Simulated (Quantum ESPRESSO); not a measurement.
# ZrO2 (Cubic zirconia): phonons by level of theory, part 3 of 6

Wanted: the same phonon run on ZrO2 (Cubic zirconia) at several levels.

Quantum ESPRESSO 7.5; DFT LDA, scalar-relativistic, plane waves, PseudoDojo norm-conserving pseudopotentials.

So far, mean static dielectric tensor (ions relaxed, fixed cell): step 6 (zone-centre analysis) 36.5.

The database entry behind the starting cell differs from later determinations by our own check (about 0.5 % short), so it need not match the best structure at ambient conditions.

### 8. Relaxation, PBE, PseudoDojo NC

Each level has its own equilibrium cell, and frequencies belong to that cell.

The potential files change with the level, under the same file names as before.

This step: DFT PBE, scalar-relativistic, plane waves, PseudoDojo norm-conserving pseudopotentials (Quantum ESPRESSO 7.5).

Contents of relax.in:

```
 &control
    calculation='vc-relax',
    prefix='x',
    outdir='./tmp',
    pseudo_dir='./pseudo',
    tprnfor=.true.,
    tstress=.true.,
    forc_conv_thr=2.0d-05,
    etot_conv_thr=1.0d-07,
    nstep=40,
 /
 &system
    ibrav=2,
    celldm(1)=9.49455726,
    nat=3,
    ntyp=2,
    ecutwfc=101,
    occupations='fixed',
    nbnd=14,
 /
 &electrons
    conv_thr=1.0d-11,
    mixing_beta=0.7,
    electron_maxstep=100,
 /
 &ions
 /
 &cell
    press_conv_thr=0.2,
 /
ATOMIC_SPECIES
 Zr     91.2240  Zr.upf
 O      15.9990  O.upf
ATOMIC_POSITIONS crystal
 Zr     0.000000000   0.000000000   0.000000000
 O      0.750000000   0.750000000   0.750000000
 O      0.250000000   0.250000000   0.250000000
K_POINTS automatic
 8 8 8 0 0 0
```

Command:

```bash
$ OMP_NUM_THREADS=1 mpirun -n 4 pw.x -nk 4 -in relax.in > relax.out
```

The log of the run:

```text
[banners, grids, parts of the stress and lines that vanish by symmetry left out]
[banner, memory and clock lines left out]
Program PWSCF v.7.5

[...]
kinetic-energy cutoff     =     101.0000  Ry
     charge density cutoff     =     404.0000  Ry
     scf convergence threshold =      1.0E-11
[...]
energy convergence thresh.=      1.0E-07
     force convergence thresh. =      2.0E-05
     press convergence thresh. =      2.0E-01
     Exchange-correlation= PBE
                           (   1   4   3   4   0   0   0)
[...]
48 Sym. Ops., with inversion, found
[...]
number of k points=    29
[...]
End of self-consistent calculation
[...]
highest occupied, lowest unoccupied level (ev):    12.8677   16.3414
!    total energy              =    -167.80857011 Ry
[...]
convergence has been achieved in  12 iterations
[...]
charge density cutoff     =     404.0000  Ry
     scf convergence threshold =      1.0E-13
[...]
press convergence thresh. =      2.0E-01
     Exchange-correlation= PBE
                           (   1   4   3   4   0   0   0)
[...]
48 Sym. Ops., with inversion, found
[...]
number of k points=    29
[...]
End of self-consistent calculation
[...]
highest occupied, lowest unoccupied level (ev):    12.0004   15.3285
!    total energy              =    -167.81377756 Ry
[...]
convergence has been achieved in  23 iterations
[...]
atom    1 type  1   force =     0.00000000    0.00000000    0.00000000
     atom    2 type  2   force =    -0.00000000   -0.00000000    0.00000000
     atom    3 type  2   force =     0.00000000    0.00000000    0.00000000
     Total force =     0.000000     Total SCF correction =     0.000000
[...]
total   stress  (Ry/bohr**3)                   (kbar)     P=       -0.03
[...]
XML data file, charge density, pseudopotentials, collected wavefunctions
```

It took 40 s on 4 MPI ranks of Intel Xeon 6975P-C (Granite Rapids), shared host.

Step by step:

```csv
step,energy less that of the first step (eV),largest force (eV/Å),pressure (GPa),volume (Å³)
1,0.0000,0.0000,13.88,31.71
2,-0.0634,0.0000,-3.97,34.00
3,-0.0707,0.0000,-0.34,33.47
4,-0.0708,0.0000,0.01,33.42
5,-0.0708,0.0000,0.00,33.42
6,-0.0709,0.0000,0.00,33.42
```

```
conventional cell, symmetrised  before  after  change
                         a (Å)   5.024  5.113  +1.8 %
                         b (Å)   5.024  5.113  +1.8 %
                         c (Å)   5.024  5.113  +1.8 %
              volume (Å³/atom)   10.57  11.14  +5.4 %
```

The relaxed structure:

```cif
data_structure
_symmetry_space_group_name_H-M 'P 1'
_symmetry_Int_Tables_number 1
_cell_length_a 3.6155
_cell_length_b 3.6155
_cell_length_c 3.6155
_cell_angle_alpha 60.000
_cell_angle_beta 60.000
_cell_angle_gamma 60.000
_cell_volume 33.42
loop_
_atom_site_label
_atom_site_type_symbol
_atom_site_fract_x
_atom_site_fract_y
_atom_site_fract_z
_atom_site_occupancy
Zr1 Zr 0.00000 0.00000 0.00000 1
O2 O 0.75000 0.75000 0.75000 1
O3 O 0.25000 0.25000 0.25000 1
```

Read from the output:

```yaml
volume_per_atom: 11.14 Å³
pressure: -0.003000 GPa
gap_on_the_k_mesh: 3.328 eV
```

The volume changes by +5.4 % from the cell with which this run began.

### 9. Self-consistent run for the response, PBE, PseudoDojo NC

Contents of scf.in:

```
 &control
    calculation='scf',
    prefix='x',
    outdir='./tmp',
    pseudo_dir='./pseudo',
    tprnfor=.true.,
    tstress=.true.,
 /
 &system
    ibrav=2,
    celldm(1)=9.66231864,
    nat=3,
    ntyp=2,
    ecutwfc=84.0,
    occupations='fixed',
    nbnd=14,
 /
 &electrons
    conv_thr=1.0d-12,
    mixing_beta=0.7,
    electron_maxstep=100,
 /
ATOMIC_SPECIES
 Zr     91.2240  Zr.upf
 O      15.9990  O.upf
ATOMIC_POSITIONS crystal
 Zr     0.000000000   0.000000000   0.000000000
 O      0.750000000   0.750000000   0.750000000
 O      0.250000000   0.250000000   0.250000000
K_POINTS automatic
 8 8 8 0 0 0
```

Command:

```bash
$ OMP_NUM_THREADS=1 mpirun -n 4 pw.x -nk 4 -in scf.in > scf.out
```

The log of the run:

```text
[banners, grids, parts of the stress and lines that vanish by symmetry left out]
[banner, memory and clock lines left out]
Program PWSCF v.7.5

[...]
kinetic-energy cutoff     =      84.0000  Ry
     charge density cutoff     =     336.0000  Ry
     scf convergence threshold =      1.0E-12
[...]
Exchange-correlation= PBE
                           (   1   4   3   4   0   0   0)
[...]
48 Sym. Ops., with inversion, found
[...]
number of k points=    29
[...]
End of self-consistent calculation
[...]
highest occupied, lowest unoccupied level (ev):    12.0003   15.3285
!    total energy              =    -167.81373275 Ry
[...]
convergence has been achieved in  18 iterations
[...]
atom    1 type  1   force =     0.00000000    0.00000000    0.00000000
     atom    2 type  2   force =     0.00000000    0.00000000    0.00000000
     atom    3 type  2   force =    -0.00000000   -0.00000000   -0.00000000
     Total force =     0.000000     Total SCF correction =     0.000000
[...]
total   stress  (Ry/bohr**3)                   (kbar)     P=       -0.43
[...]
XML data file, charge density, pseudopotentials, collected wavefunctions
```

Wall time 7.1 s (4 MPI ranks).

Read from the output:

* pressure: -0.04300 GPa

### 10. Linear response at Γ, PBE, PseudoDojo NC

It starts from a fresh copy of the ground state of step 9.

Contents of ph.in:

```
phonons
 &inputph
    prefix='x',
    outdir='./tmp',
    fildyn='g.dyn',
    tr2_ph=1.0d-18,
    epsil=.true.,
 /
0.000000000000 0.000000000000 0.000000000000
```

Command:

```bash
$ OMP_NUM_THREADS=1 mpirun -n 4 ph.x -nk 4 -in ph.in > ph.out
```

The log of the run:

```text
[banners, grids, parts of the stress and lines that vanish by symmetry left out]
[banner, memory and clock lines left out]
Program PHONON v.7.5

[...]
Exchange-correlation= PBE
                           (   1   4   3   4   0   0   0)
[...]
kinetic-energy cut-off    =      84.0000  Ry
     charge density cut-off    =     336.0000  Ry
     convergence threshold     =      1.0E-18
[...]
Exchange-correlation= PBE
                           (   1   4   3   4   0   0   0)
[...]
q = (   0.0000000   0.0000000   0.0000000 )
     49 Sym.Ops. (with q -> -q+G )
     G cutoff =  794.5885  (  23409 G-vectors)     FFT grid: ( 40, 40, 40)
     number of k points=    29
[...]
Mode symmetry, O_h (m-3m)  point group:
[...]
Dielectric constant
[...]
End of electric fields calculation
          Dielectric constant in cartesian axis
          (       5.778587250      -0.000000000      -0.000000000 )
[...]
Effective charges Sum: Mean:        0.00010
[...]
Effective charges (d Force / dE) in cartesian axis with asr applied:
           atom    1  Zr    Mean Z*:        5.74860
[...]
atom    2  O     Mean Z*:       -2.87430
[...]
atom    3  O     Mean Z*:       -2.87430
[...]
q = (    0.000000000   0.000000000   0.000000000 )
[...]
freq (    1) =       0.082096 [THz] =       2.738417 [cm-1]
     freq (    2) =       0.082096 [THz] =       2.738417 [cm-1]
     freq (    3) =       0.082096 [THz] =       2.738417 [cm-1]
     freq (    4) =       6.574511 [THz] =     219.302090 [cm-1]
     freq (    5) =       6.574511 [THz] =     219.302090 [cm-1]
     freq (    6) =       6.574511 [THz] =     219.302090 [cm-1]
     freq (    7) =      16.503464 [THz] =     550.496313 [cm-1]
     freq (    8) =      16.503464 [THz] =     550.496313 [cm-1]
     freq (    9) =      16.503464 [THz] =     550.496313 [cm-1]
[...]
Mode symmetry, O_h (m-3m)  point group:
     freq (   1-   3) =          2.7  [cm-1]   --> T_1u G_15  G_4- I
     freq (   4-   6) =        219.3  [cm-1]   --> T_1u G_15  G_4- I
     freq (   7-   9) =        550.5  [cm-1]   --> T_2g G_25' G_5+ R
```

It took 93 s on 4 MPI ranks; 6.2 min of CPU time.

This step gave:

- miss of the charge sum rule: 9.00e-5 e
- largest acoustic frequency at the zone centre before the sum rule: 2.74 cm⁻¹
- highest optical zone-centre mode (no LO-TO term): 550.5 cm⁻¹
- lowest optical zone-centre mode: 219.3 cm⁻¹
- mean high-frequency dielectric constant: 5.779
- largest Born charge in size (third of the trace): 5.749 e

Born charge (rows field, columns displacement), before the sum rule (e), principal values of the symmetric part by kind of site:

```
atom  atoms with these values    low  middle   high   mean
 Zr1                        1   5.75    5.75   5.75   5.75
  O2                        2  -2.87   -2.87  -2.87  -2.87
```

In full for Zr1:

```
5.75 0.00 0.00
0.00 5.75 0.00
0.00 0.00 5.75
```

The acoustic modes at Γ come out as far as 2.7 cm⁻¹ from zero, where they should vanish, a small numerical error; the Born charges miss their sum rule by 9.0e-5 e, which is good.

### 11. Modes with the sum rule, PBE, PseudoDojo NC

Contents of dynmat.in:

```
 &input
    fildyn='g.dyn',
    asr='simple',
    fileig='dynmat.eig',
    lperm=.true.,
 /
```

Command:

```bash
$ dynmat.x -in dynmat.in > dynmat.out
```

The log of the run:

```text
[banners, grids, parts of the stress and lines that vanish by symmetry left out]
[banner, memory and clock lines left out]
Program DYNMAT v.7.5

     Reading Dynamical Matrix from file g.dyn
     ...Force constants read
     ...epsilon and Z* read
     A direction for q was not specified:TO-LO splitting will be absent

     Polarizability (A^3 units)
     multiply by 0.385674 for Clausius-Mossotti correction
        12.707998   -0.000000   -0.000000
        -0.000000   12.707998    0.000000
[...]
IR activities are in (D/A)^2/amu units

# mode   [cm-1]    [THz]      IR
    1     -0.00   -0.0000    0.0000
    2     -0.00   -0.0000    0.0000
[...]
8    550.47   16.5027    0.0000
    9    550.47   16.5027    0.0000

Electronic dielectric permittivity tensor (relative, adimensional)
[...]
... with zone-center polar mode contributions
[...]
-0.000000   48.506065   -0.000000
         0.000000   -0.000000   48.506065

[end of the log left out, with the tail of the file of modes that dynmat.x writes under the same name]
```

Run time: 0.69 s. Hardware: 1 thread.

This step gave:

| Item | Value |
| --- | --- |
| mean static dielectric constant | 48.51 |

Unit eigenvectors of the mass-weighted matrix after the sum rule; no LO-TO term. The modes at Γ (shares of kinetic energy by element, %):

```
mode  frequency (cm⁻¹)  symmetry  Zr %  O %
   1               0.0  acoustic    74   26
   2               0.0  acoustic    74   26
   3               0.0  acoustic    74   26
   4             219.3       T1u    26   74
   5             219.3       T1u    26   74
   6             219.3       T1u    26   74
   7             550.5       T2g     0  100
   8             550.5       T2g     0  100
   9             550.5       T2g     0  100
```

Displacements in mode 5 (219.3 cm⁻¹), the largest set to 1:
```
Zr1 -0.03 -0.02 -0.35
O2   0.09  0.06  1.00
O3   0.09  0.06  1.00
```

Displacements in mode 7 (550.5 cm⁻¹), the largest set to 1:
```
Zr1  0.00  0.00  0.00
O2   0.00  0.00  1.00
O3   0.00  0.00 -1.00
```

With PBE and PseudoDojo NC the highest optical mode lies at 550 cm⁻¹, -5.5 % from the first level, in a cell 5.4 % larger.

### 12. A frozen mode, PBE, PseudoDojo NC

The atoms are moved along one mode, by 0.015 Å at most in any Cartesian component, and the restoring forces give its frequency without the response code: a check of the response kernel of this functional.

Contents of frozen.in:

```
 &control
    calculation='scf',
    prefix='x',
    outdir='./tmp',
    pseudo_dir='./pseudo',
    tprnfor=.true.,
 /
 &system
    ibrav=2,
    celldm(1)=9.66231864,
    nat=3,
    ntyp=2,
    ecutwfc=84.0,
    occupations='fixed',
    nbnd=14,
 /
 &electrons
    conv_thr=1.0d-11,
    mixing_beta=0.7,
    electron_maxstep=100,
 /
ATOMIC_SPECIES
 Zr     91.2240  Zr.upf
 O      15.9990  O.upf
ATOMIC_POSITIONS crystal
 Zr     0.000000000   0.000000000   0.000000000
 O      0.747235492   0.752764508   0.753102799
 O      0.252764508   0.247235492   0.246897201
K_POINTS automatic
 8 8 8 0 0 0
```

Command:

```bash
$ OMP_NUM_THREADS=1 mpirun -n 4 pw.x -nk 4 -in frozen.in > frozen.out
```

The log of the run:

```text
[banner, memory and clock lines left out]
Program PWSCF v.7.5

     G-vector sticks info

     bravais-lattice index     =            2
     lattice parameter (alat)  =       9.6623  a.u.
     unit-cell volume          =     225.5195 (a.u.)^3
     number of atoms/cell      =            3
     number of atomic types    =            2
     number of electrons       =        24.00
     number of Kohn-Sham states=           14
     kinetic-energy cutoff     =      84.0000  Ry
     charge density cutoff     =     336.0000  Ry
     scf convergence threshold =      1.0E-11
     mixing beta               =       0.7000
     number of iterations used =            8  plain     mixing
     Exchange-correlation= PBE
                           (   1   4   3   4   0   0   0)

     celldm(1)=   9.662319  celldm(2)=   0.000000  celldm(3)=   0.000000
     celldm(4)=   0.000000  celldm(5)=   0.000000  celldm(6)=   0.000000

     crystal axes: (cart. coord. in units of alat)
               a(1) = (  -0.500000   0.000000   0.500000 )
               a(2) = (   0.000000   0.500000   0.500000 )
               a(3) = (  -0.500000   0.500000   0.000000 )

     reciprocal axes: (cart. coord. in units 2 pi/alat)
               b(1) = ( -1.000000 -1.000000  1.000000 )
               b(2) = (  1.000000  1.000000  1.000000 )
               b(3) = ( -1.000000  1.000000 -1.000000 )

     PseudoPot. # 1 for Zr read from file:
     ./pseudo/Zr.upf
     Pseudo is Norm-conserving + core correction, Zval = 12.0
     Using radial grid of 1622 points,  6 beta functions with:
                l(1) =   0
                l(2) =   0
                l(3) =   1
                l(4) =   1
                l(5) =   2
                l(6) =   2

     PseudoPot. # 2 for O  read from file:
     ./pseudo/O.upf
     Pseudo is Norm-conserving + core correction, Zval =  6.0
     Using radial grid of  936 points,  5 beta functions with:
                l(1) =   0
                l(2) =   0
                l(3) =   1
                l(4) =   1
                l(5) =   2

     atomic species   valence    mass     pseudopotential
     Zr               12.00    91.22400     Zr( 1.00)
     O                 6.00    15.99900     O ( 1.00)

      2 Sym. Ops., with inversion, found

   Cartesian axes

     site n.     atom                  positions (alat units)
         1        Zr     tau(   1) = (   0.0000000   0.0000000   0.0000000  )
         2        O      tau(   2) = (  -0.7501691   0.7529337   0.7500000  )
         3        O      tau(   3) = (  -0.2498309   0.2470663   0.2500000  )

     number of k points=   260

     Number of k-points >= 100: set verbosity='high' to print them.

     Dense  grid:    23409 G-vectors     FFT dimensions: (  40,  40,  40)

     Initial potential from superposition of free atoms

     starting charge      23.9976, renormalised to      24.0000
     Starting wfcs are   18 randomized atomic wfcs

     per-process dynamical memory:    63.2 Mb

     Self-consistent Calculation

     iteration #  1     ecut=    84.00 Ry     beta= 0.70
     Davidson diagonalization with overlap
     ethr =  1.00E-02,  avg # of iterations =  2.0

     total energy              =    -167.25178918 Ry
     estimated scf accuracy    <       1.14324651 Ry

     iteration #  2     ecut=    84.00 Ry     beta= 0.70
     Davidson diagonalization with overlap
     ethr =  4.76E-03,  avg # of iterations =  4.4

     total energy              =    -167.22371580 Ry
     estimated scf accuracy    <       2.70726997 Ry

     iteration #  3     ecut=    84.00 Ry     beta= 0.70
     Davidson diagonalization with overlap
     ethr =  4.76E-03,  avg # of iterations =  3.1

     total energy              =    -167.80817779 Ry
     estimated scf accuracy    <       0.01424301 Ry

     iteration #  4     ecut=    84.00 Ry     beta= 0.70
     Davidson diagonalization with overlap
     ethr =  5.93E-05,  avg # of iterations =  4.4

     total energy              =    -167.80794579 Ry
     estimated scf accuracy    <       0.02159771 Ry

     iteration #  5     ecut=    84.00 Ry     beta= 0.70
     Davidson diagonalization with overlap
     ethr =  5.93E-05,  avg # of iterations =  3.5

     total energy              =    -167.81351484 Ry
     estimated scf accuracy    <       0.00086398 Ry

     iteration #  6     ecut=    84.00 Ry     beta= 0.70
     Davidson diagonalization with overlap
     ethr =  3.60E-06,  avg # of iterations =  2.7

     total energy              =    -167.81329744 Ry
     estimated scf accuracy    <       0.00068759 Ry

     iteration #  7     ecut=    84.00 Ry     beta= 0.70
     Davidson diagonalization with overlap
     ethr =  2.86E-06,  avg # of iterations =  2.4

     total energy              =    -167.81342402 Ry
     estimated scf accuracy    <       0.00000507 Ry

     iteration #  8     ecut=    84.00 Ry     beta= 0.70
     Davidson diagonalization with overlap
     ethr =  2.11E-08,  avg # of iterations =  5.8

     total energy              =    -167.81343763 Ry
     estimated scf accuracy    <       0.00004404 Ry

     iteration #  9     ecut=    84.00 Ry     beta= 0.70
     Davidson diagonalization with overlap
     ethr =  2.11E-08,  avg # of iterations =  3.4

     total energy              =    -167.81343435 Ry
     estimated scf accuracy    <       0.00001243 Ry

     iteration # 10     ecut=    84.00 Ry     beta= 0.70
     Davidson diagonalization with overlap
     ethr =  2.11E-08,  avg # of iterations =  3.9

     total energy              =    -167.81343674 Ry
     estimated scf accuracy    <       0.00000002 Ry

     iteration # 11     ecut=    84.00 Ry     beta= 0.70
     Davidson diagonalization with overlap
     ethr =  9.80E-11,  avg # of iterations =  5.3

     total energy              =    -167.81343678 Ry
     estimated scf accuracy    <       0.00000002 Ry

     iteration # 12     ecut=    84.00 Ry     beta= 0.70
     Davidson diagonalization with overlap
     ethr =  6.76E-11,  avg # of iterations =  4.1

     total energy              =    -167.81343679 Ry
     estimated scf accuracy    <       0.00000001 Ry

     iteration # 13     ecut=    84.00 Ry     beta= 0.70
     Davidson diagonalization with overlap
     ethr =  5.45E-11,  avg # of iterations =  1.6

     total energy              =    -167.81343679 Ry
     estimated scf accuracy    <          3.1E-09 Ry

     iteration # 14     ecut=    84.00 Ry     beta= 0.70
     Davidson diagonalization with overlap
     ethr =  1.28E-11,  avg # of iterations =  3.5

     total energy              =    -167.81343679 Ry
     estimated scf accuracy    <          1.8E-10 Ry

     iteration # 15     ecut=    84.00 Ry     beta= 0.70
     Davidson diagonalization with overlap
     ethr =  7.38E-13,  avg # of iterations =  4.3

     total energy              =    -167.81343679 Ry
     estimated scf accuracy    <          1.8E-11 Ry

     iteration # 16     ecut=    84.00 Ry     beta= 0.70
     Davidson diagonalization with overlap
     ethr =  1.00E-13,  avg # of iterations =  2.2

     End of self-consistent calculation

     Number of k-points >= 100: set verbosity='high' to print the bands.

     highest occupied, lowest unoccupied level (ev):    12.0026   15.3282

!    total energy              =    -167.81343679 Ry
     estimated scf accuracy    <          1.7E-13 Ry

     The total energy is the sum of the following terms:
     one-electron contribution =     -23.54261406 Ry
     hartree contribution      =      27.16418311 Ry
     xc contribution           =     -36.92206864 Ry
     ewald contribution        =    -134.51293720 Ry

     convergence has been achieved in  16 iterations

     Forces acting on atoms (cartesian axes, Ry/au):

     atom    1 type  1   force =     0.00000000    0.00000000    0.00000000
     atom    2 type  2   force =     0.00059965   -0.01041139   -0.00001886
     atom    3 type  2   force =    -0.00059965    0.01041139    0.00001886

     Total force =     0.014748     Total SCF correction =     0.000000

     XML data file, charge density, pseudopotentials, collected wavefunctions
```

Run time: 43 s. Hardware: 4 MPI ranks.

Read from the output:

| Item | Value |
| --- | --- |
| gap on the k-mesh | 3.326 eV |
| frequency from the forces | 550.7 cm⁻¹ |
| frequency from linear response | 550.5 cm⁻¹ |

The forces give 550.7 cm⁻¹ against 550.5 cm⁻¹ from linear response after the sum rule.

[end of part 3 of 6]

[Host names and launcher messages were left out of these logs when they were recorded.]

[Logs are printed without paths, hosts, clocks, repeated set-up lines and the standing remarks that a program may print on its own settings, such as how far it seeks lower states.]

[Hosts, paths, dates, database ids (printed as entryN), source tags and the programs' standing remarks are cut or masked in the printed files.]
